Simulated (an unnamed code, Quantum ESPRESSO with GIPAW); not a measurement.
# Na3YCl6: recovering the 35Cl shift from two magnetic fields

The line of one Cl site of Na3YCl6 (atom 2; bound to YNa5; site symmetry 4mm) is simulated from calculated parameters (GIPAW shift with PBEsol, against aqueous Cl-; field gradient by the unnamed code). Under fast MAS the central transition of 35Cl (spin 3/2, |γ|/2π = 4.1765 MHz/T) has its centre of gravity at 15.96 ppm at 14.1 T and at 90.78 ppm at 20 T. The cell is the Fm-3m form of a database entry, atoms and cell relaxed, static and at 0 K.

**Task.** Recover the isotropic shift and the quadrupolar product P_Q. What does that say of C_Q?

1. The centre of gravity is δ_cg = δ_iso − (3/40) F (P_Q/ν0)² × 10⁶, with F = [I(I+1) − 3/4]/[I²(2I−1)²] = 0.3333: a straight line in 1/ν0².

2. ν0 = 58.89 and 83.53 MHz, so 1/ν0² = 2.8836e-04 and 1.4332e-04 MHz⁻².

3. The slope is (15.96 − 90.78) / (2.8836e-04 − 1.4332e-04) = -5.1587e+05 ppm MHz², and the intercept δ_iso = 90.78 − slope × 1.4332e-04 = 164.7 ppm.

4. P_Q = √(−slope / [(3/40) F × 10⁶]) = 4.54 MHz.

5. P_Q = |C_Q|√(1 + η²/3), so |C_Q| lies between 3.93 (η = 1) and 4.54 MHz (η = 0); the axis through the site fixes η = 0. The calculation has |C_Q| = 4.54 MHz, η_Q = 0.00 and δ_iso = 164.7 ppm. Reading the 14.1 T position as the shift would be off by -148.8 ppm.

Wall times in the study that this comes from, which may hold more runs than are used here (PBEsol, Na3YCl6, 10 atoms, k-mesh 3×3×3), on shared hosts:

| program | run | cutoff | hardware | wall time |
| --- | --- | --- | --- | --- |
| unnamed code | SCF and fields at the nuclei | 420 eV | 4 threads of AMD EPYC 9R45 (Zen 5) | 0.82 s |

Each time is that of one step. Some steps read the files of earlier runs, which need not all be listed here.

[Hosts, paths, dates, database ids (printed as entryN), source tags and the programs' standing remarks are cut or masked in the printed files.]

[This study's Quantum ESPRESSO runs used a patched development version (8.0dev).]
